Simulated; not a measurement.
# The substitutional impurity Cd_Al in AlN (P6_3mc) at charge +1, part 2 of 2

One charge state (+1) of a substitutional impurity in AlN (P6_3mc), run in a cell of 72 host atoms with 1 Al taken out and 1 Cd put in.

Plane-wave PAW DFT, r2SCAN; relaxation and single points of a defect supercell at fixed charge in a uniform background.

So far: The starting structure; Relaxation, r2SCAN.

### Step 3. Single point on the relaxed structure

Level of this step: plane-wave PAW DFT, r2SCAN; single point of a charged defect supercell on the structure relaxed with r2SCAN; PAW set soft_1.

The relaxed structure is kept and the sampling changed to a 2×2×2 shifted mesh. This run also reports how far each state near the gap is spread, and the spin density at the nuclei.

The sampling is now a 2×2×2 shifted mesh.

The input, qp1_M2.point/input.yaml:

```yaml
crystal:
  checkpoint: "../qp1_M2.relax.run"
  host: checkpoint
total_charge: 1
basis:
  ecutwfc: 500
  xc_grid: 2
hamiltonian:
  xc: r2scan
  pseudopotentials: { kind: paw, paw: { folder: soft_1 } }
kpoints:
  mp_grid: { grid: [2, 2, 2], shift: [0.5, 0.5, 0.5] }
magnetization:
  spin_polarized: true
  initial_magnetization: 2
  spin_locking: { lock_magnetization: hard }
scf:
  occupations: { method: fermi_dirac, width: 0.01 }
  max_iter: 100
output:
  forces: true
  eigenvalues: true
  charged_corrections:
    epsilon: [4.49, 4.49, 4.72]
    static_epsilon: [8.15, 8.15, 9.65]
    defect_position: [0.444444, 0.555556, 0.499602]
  eigenstates: { localisation: true }
  populations: true
  efg: {}
checkpoint:
  read: "../qp1_M2.relax.run"
  write: "../qp1_M2.point.run"
  compress: false
  write_wavefunctions: false
  write_every: 100000
```

Launch:

```console
$ dft run input.yaml --threads 4 --pin off --max-ram 7536MiB --backend cpu --events-out ev --progress --plain --runs-dir out
```

Numbers of over 12 decimals in the logs are rounded to 6 here.

Output:

```text
[...]
crystal.checkpoint: the structure is that of <dir>, a `relax` run, at its step 6: its result, under r2scan at a charge of 1 e; 72 atoms read, 0 with a starting moment; crystal.structure_sha256 for this input is
Cd: output.efg is read without spin–orbit coupling, which moves field gradients at and beside such atoms by some per cent and up to a factor of two; PAW files take it under magnetization.noncollinear and magnetization.spin_orbit
[...]
Crystal: 72 atoms, lattice volume = 748.907 Å³
Basis set: ecut = 500 eV, 18913 PW (Γ), exchange–correlation on 144×144×150 points (8 copies of the dense FFT grid, shifted against one another)
Bands: 225, of which v1, the nominal top of the filled ones, is band 152 counted from 1 (151 counted from 0)
Symmetry: 1 space group operations
[...]
k-points: 4 of 8 (time reversal used)
[...]
Stability of the state it starts from, as read at its close in the collinear treatment: not read, because the mixer in use, unlike msr1, does not test its closes by its own steps (another_mixer); its run was given moments
Starting moments: Σ|m| = 2 μB on 72 of 72 sites; this step starts from the density that it was given
[...]
SCF iter  15: F=-41154.236519 eV  HF=-41154.236519 eV  |F-HF|=3.71e-10  |Δ(HF+E_count)|=   1.01e-8  Δρ=6.81e-7 (↑6.03e-7 ↓6.81e-7)  dr2=7.30e-9  dr2_τ=1.15e-10  dr2_m=2.72e-10  M=2.000 μB ∫|m|=2.211 μB  ethr=1.41e-11  ⟨swp⟩=3.0  Hψ=4068  notcnv=0
SCF 1 converged in 15 iterations: F = -41154.236519 eV  dr2 = 7.30e-9
[...]
this state was not tested for a lower state beside it, because the mixer in use, unlike msr1, does not test its closes by its own steps (another_mixer; see scf.mixing.algorithm and scf.lower_state_search)
SCF converged after 15 iterations
Magnetization: 2.0000 μB (153.0000 up, 151.0000 down)
Absolute magnetization: 2.2178 μB (∫|ρ↑−ρ↓|, with the PAW one-centre terms)
[...]
Per-site moments (μB) at R_I (Å): [(-5.5111337656823e-6, 0.775236), (0.000485144, 0.757919), (0.00514711, 0.772861), [... 69 left out ...]
Free energy (F): -41154.236519 eV
[...]
Internal energy: -41154.236139 eV  (E = F + TS)
E sigma→0 (E₀):  -41154.236329 eV
Entropy (-TS):   -0.000380 eV (-0.005 meV/atom)
Fermi energy:    7.405838 (↑ 9.702286, ↓ 7.405838) eV
[...]
--- Forces (eV/Å), atoms counted from 1 ---
  atom   1  Al     0.10711621    -0.01971299    -0.03126577
  atom   2  Al     0.36986872    -0.12721878     0.24097618
  [... 6 atoms left out ...]
  atom   9  Al    -0.02616241     0.06486904    -0.18170259
  [... 1 atom left out ...]
  atom  11  N     -0.28781007     0.18404454    -0.17320511
  [... 22 atoms left out ...]
  atom  34  Cd     0.47991523    -0.27728106     0.19909909
  atom  35  N     -0.06994184     0.04252059     0.12178432
  atom  36  N     -0.07919021     0.05371249     0.06675682
  atom  37  Al    -0.08550269     0.05857448    -0.05230122
  [... 2 atoms left out ...]
  atom  40  N      0.03183429    -0.03192505    -0.04435789
  atom  41  Al    -0.06259566    -0.01275539    -0.17494607
  [... 1 atom left out ...]
  atom  43  N     -0.28589655     0.14890998    -0.19883790
  [... 1 atom left out ...]
  atom  45  Al    -0.00544805    -0.14793889     0.03489054
  [... 27 atoms left out ...]
  max |Σ_I F_I| component: 3.23e-2 eV/Å
--- PAW observables at the nuclei: V_zz in 10²¹ V/m², potentials from the cell's mean, atoms counted from 1 ---
  [... 16 lines on atoms farther from the defect left out ...]
  atom   9  Al V_zz =    +0.972356   η = 0.8051   by run symmetry: allowed
            electrostatic potential = -1231.154823 V   contact ρ = 10108.176184 e/Å³   contact ρ_s (e/Å³): all electrons -0.062759, valence -0.061839
  [... 2 lines on atoms farther from the defect left out ...]
  atom  11  N  V_zz =    +5.121708   η = 0.0345   by run symmetry: allowed
[...]
atom  34  Cd V_zz =    +8.625257   η = 0.7938   by run symmetry: allowed
[...]
atom  35  N  V_zz =    +6.600796   η = 0.0041   by run symmetry: allowed
[...]
atom  36  N  V_zz =    +0.358791   η = 0.6446   by run symmetry: allowed
[...]
atom  37  Al V_zz =    +1.111969   η = 0.0741   by run symmetry: allowed
[...]
atom  40  N  V_zz =    +7.174326   η = 0.0130   by run symmetry: allowed
[...]
atom  41  Al V_zz =    +1.003258   η = 0.7825   by run symmetry: allowed
[...]
atom  43  N  V_zz =    +5.267531   η = 0.0363   by run symmetry: allowed
[...]
atom  45  Al V_zz =    +1.201391   η = 0.0177   by run symmetry: allowed
[...]
F Makov-Payne    = n/a  (the rows are of the electrons' constant alone; dft place-levels tells what screens the charge)
[...]
--- Band table (eV; the first three rows and the last of 8) ---
[...]
[... further k-points left out ...]
--- Löwdin populations: 72 sites ---
  site symbol       q [e]    m [muB]
     0     Al      1.8523    -0.0010
     1     Al      1.8788    -0.0134
  [... 6 atoms left out ...]
     8     Al      1.8813    -0.0093
  [... 1 atom left out ...]
    10      N      6.0389     0.3033
  [... 22 atoms left out ...]
    33     Cd     18.4073     0.0412
    34      N      5.9805     0.4179
    35      N      6.0508     0.0422
    36     Al      1.8762    -0.0145
  [... 2 atoms left out ...]
    39      N      5.9592     0.4545
    40     Al      1.8813    -0.0095
  [... 1 atom left out ...]
    42      N      6.0349     0.3127
  [... 1 atom left out ...]
    44     Al      1.8791    -0.0138
  [... 27 atoms left out ...]
  spilling = 0.008142 (of n_electrons = 304.000000)
```

Run time: 4.4 min. Hardware: 4 threads of Arm Neoverse V1, shared host; peak memory 4.7 GiB; 17 min of CPU time.

Under r2SCAN at a 2×2×2 shifted mesh the largest force component on this structure is 0.48 eV/Å, so it isn't at rest in these settings.

States next to the filling edge at the first k-point, on the run's own zero (eigenstates.tsv). The participation number counts the atoms that a state is spread over, of 72; bands count from 0.

| spin | band | energy (eV) | occupation | participation | largest share on | share |
| --- | --- | --- | --- | --- | --- | --- |
| down | 145 | 6.596 | 1.00 | 39.7 | N39 | 0.06 |
| down | 146 | 6.728 | 1.00 | 39.5 | N63 | 0.05 |
| down | 147 | 6.742 | 1.00 | 41.4 | N36 | 0.05 |
| down | 148 | 6.826 | 1.00 | 39.4 | N27 | 0.06 |
| down | 149 | 6.869 | 1.00 | 36.1 | N20 | 0.05 |
| down | 150 | 7.033 | 1.00 | 19.2 | N11 | 0.15 |
| down | 151 | 7.506 | 0.00 | 9.7 | N35 | 0.21 |
| down | 152 | 7.652 | 0.00 | 7.2 | N40 | 0.30 |
| down | 153 | 13.026 | 0.00 | 29.8 | Cd34 | 0.12 |
| down | 154 | 13.170 | 0.00 | 64.6 | Al37 | 0.03 |
| down | 155 | 13.219 | 0.00 | 64.4 | Al45 | 0.03 |
| up | 147 | 6.611 | 1.00 | 41.4 | N55 | 0.05 |
| up | 148 | 6.678 | 1.00 | 36.1 | N35 | 0.06 |
| up | 149 | 6.806 | 1.00 | 40.6 | N59 | 0.05 |
| up | 150 | 6.837 | 1.00 | 37.6 | N35 | 0.07 |
| up | 151 | 6.860 | 1.00 | 33.1 | N11 | 0.09 |
| up | 152 | 6.961 | 1.00 | 38.2 | N40 | 0.07 |
| up | 153 | 12.765 | 0.00 | 16.1 | Cd34 | 0.19 |
| up | 154 | 13.150 | 0.00 | 64.7 | Al37 | 0.03 |
| up | 155 | 13.192 | 0.00 | 65.3 | Al45 | 0.03 |
| up | 156 | 13.403 | 0.00 | 62.5 | Al18 | 0.03 |
| up | 157 | 13.489 | 0.00 | 65.2 | Cd34 | 0.03 |

Under r2SCAN at the first k-point of a 2×2×2 shifted mesh, the highest filled state is spin down, spread over 19 of 72 atoms, and the lowest empty one, 0.47 eV above it, is spin down, spread over 10 of 72 atoms.

Valence electrons by atom (Löwdin), nearest atoms first, with the excess over far atoms of the same element, which can also hold differences between inequivalent host sites (the log counts sites from 0):

| atom | distance from the centre (Å) | electrons | excess |
| --- | --- | --- | --- |
| Cd34 | 0.07 | 18.407 | - |
| N43 | 2.14 | 6.035 | -0.023 |
| N35 | 2.14 | 5.981 | -0.078 |
| N40 | 2.15 | 5.959 | -0.099 |
| N11 | 2.15 | 6.039 | -0.019 |
| N36 | 3.05 | 6.051 | -0.007 |
| Al41 | 3.13 | 1.881 | 0.028 |
| Al45 | 3.13 | 1.879 | 0.026 |

The largest moments in the atoms' spheres: N40 0.31, N35 0.28, N43 0.21, N11 0.21, Cd34 0.10, N51 0.08 μB.

Isotropic hyperfine couplings from the contact spin densities (Fermi contact term with core polarisation, no dipolar part), the largest:

| atom | isotope | distance from the centre (Å) | contact spin density (e/Å³) | A (MHz) |
| --- | --- | --- | --- | --- |
| Cd34 | 111Cd | 0.07 | -5.66 | 399.6 |
| Al66 | 27Al | 3.15 | -0.108 | -9.3 |
| Al2 | 27Al | 3.16 | -0.105 | -9.1 |
| N40 | 14N | 2.15 | 0.378 | 9.0 |
| Al13 | 27Al | 3.14 | -0.103 | -8.9 |
| Al45 | 27Al | 3.13 | -0.103 | -8.9 |
| Al37 | 27Al | 3.14 | -0.101 | -8.7 |
| Al58 | 27Al | 3.15 | -0.0988 | -8.5 |
| Al26 | 27Al | 3.15 | -0.0983 | -8.5 |
| N35 | 14N | 2.14 | 0.325 | 7.8 |

From the caveats of place-levels on the r2SCAN run of this state at a 2×2×2 shifted mesh, each cut to its opening words:

- charge +1 (2 μB): it parts from the run at its places by a charge that spreads by about 1.7 Å along one vector (1.4 Å or more is wide), by its potential at epsilon [4.49, 4.49, [...]
- charge +1 (2 μB): its alignment with the host at atomic sites is doubtful: the mean over the far sites moves by -0.0602 eV from their farther parts to their nearer, more than [...]
- charge +1 (2 μB): the host's ions (past the first shell or, of a walk that freed a part, those that it held) aren't shown at rest: they stand up to 0.081 Å off their sites, 1.91 [...]
- charge +1 (2 μB): its displacements don't fall off away from the defect: farther atoms stand 0.015 Å off the host's places
- charge +1 (2 μB): flagged: stability check not made

### Step 4. Results

```yaml
charge: +1
total_moment: 2.00 μB, locked in the input
energy_gained_in_the_first_finished_relaxation_of_this_state_as_set_up: 3.93 eV, from the randomly displaced start
largest_displacement_from_the_ideal_sites: 0.26 Å
neighbours_of_cd34: N 2.11, N 2.11, N 2.17, N 2.19, N 3.00, Al 3.08, Al 3.08, Al 3.10, Al 3.10 Å
correction_by_place_levels_image_charge_and_alignment_r2scan: 0.49 eV
move_of_cd34_off_its_site: 0.07 Å
highest_filled_state_at_the_first_k_point: spin down, spread over 19 of 72 atoms
lowest_empty_state_at_the_first_k_point: 0.47 eV above it, spin down, spread over 10 of 72 atoms
largest_moment_in_an_atom_s_sphere: 0.31 μB on N40; 1 other comes within a tenth of that
```

**Reading.** At charge +1 the cell relaxes by 3.93 eV from its start (a figure that depends in part on that start) in its first finished relaxation; after the last one (r2SCAN) atoms stand up to 0.26 Å from the ideal sites; at the first k-point the highest filled state is spread over 19 of 72 atoms and the lowest empty one lies 0.47 eV above it. place-levels (r2SCAN) holds charge +1 at 2 μB (lowest) and 0 μB (0.26 eV over the lowest), and puts (+1/0) at 0.09 eV above the valence top, with a gap of 4.88 eV. The energy fell by 3.935 eV from the randomly displaced start; against the sites as typed, N11 ends farthest off, by 0.26 Å, once the mean shift is taken out. Against a neutral run at the same places, place-levels reads the difference in charge as wide (1.66 Å where it is widest against the cell, wide from 1.40 Å); the carrier so read can be that of either run. What this leaves open: r2SCAN makes the gap too small and tends to spread out bound carriers; spin–orbit coupling, which can matter with heavy atoms, is left out; force components of up to 0.48 eV/Å remain in a run at the final settings.

[Logs are printed without paths, hosts, clocks, repeated set-up lines and the standing remarks that a program may print on its own settings, such as how far it seeks lower states.]

[Hosts, paths, dates, database ids (printed as entryN), source tags and the programs' standing remarks are cut or masked in the printed files.]

[A defect's name tells the site on which it was built; relaxed atoms can leave that site.]

[For some hosts the program warned that the k-mesh of the response run may be too coarse for force constants and the static dielectric constant; such warnings are not shown here.]
